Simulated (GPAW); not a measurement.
Planning a run of GPAW 26.7.0 on Diamond (Fd-3m, 2 atoms a cell). The input:

```python
import json
import numpy as np
from gpaw.mpi import world
from gpaw.response.g0w0 import G0W0

gw = G0W0('full.gpw',
    filename='gw',
    kpts=[0, 12],
    bands=(2, 6),
    ecut=105,
    nbands=27,
    integrate_gamma='WS',
    ppa=True,
    xc='rALDA',
    fxc_mode='GWG')
gw.calculate()
res = {mode: {k: v for k, v in r.items() if k != 'sigma_eskwn'}
       for mode, r in gw.all_results.items()}

if world.rank == 0:
    with open('result.json', 'w') as f:
        json.dump(res, f, default=lambda x: x.tolist())
```

```sh
mpirun -n 4 gpaw python run.py
```

The stored states that it reads are on a 8×8×8 mesh. It takes space group Fd-3m (No. 227, cubic). Conventional cell: a = 3.567 Å, b = 3.567 Å, c = 3.567 Å, α = 90.00°, β = 90.00°, γ = 90.00°. C has 4 C at 1.54 Å nearest.

Q: How long will it take on 4 MPI ranks of Arm Neoverse N1, shared host, and how much memory?

It took 42 s; on shared hardware allow 21 s to 85 s. Peak host memory was 0.9 GiB.

The screening grows as filled bands × empty bands × pairs of k points, times the square of the screening basis for the matrix.

[Paths, hosts, dates, memory and timing lines, banners, echoed tables and standing remarks are left out of the program output.]

[Logs are printed without paths, hosts, clocks, repeated set-up lines and the standing remarks that a program may print on its own settings, such as how far it seeks lower states.]

[Runs of the session that timed out or met a known fault of the program may be left out.]

[Hosts, paths, dates, database ids (printed as entryN), source tags and the programs' standing remarks are cut or masked in the printed files.]
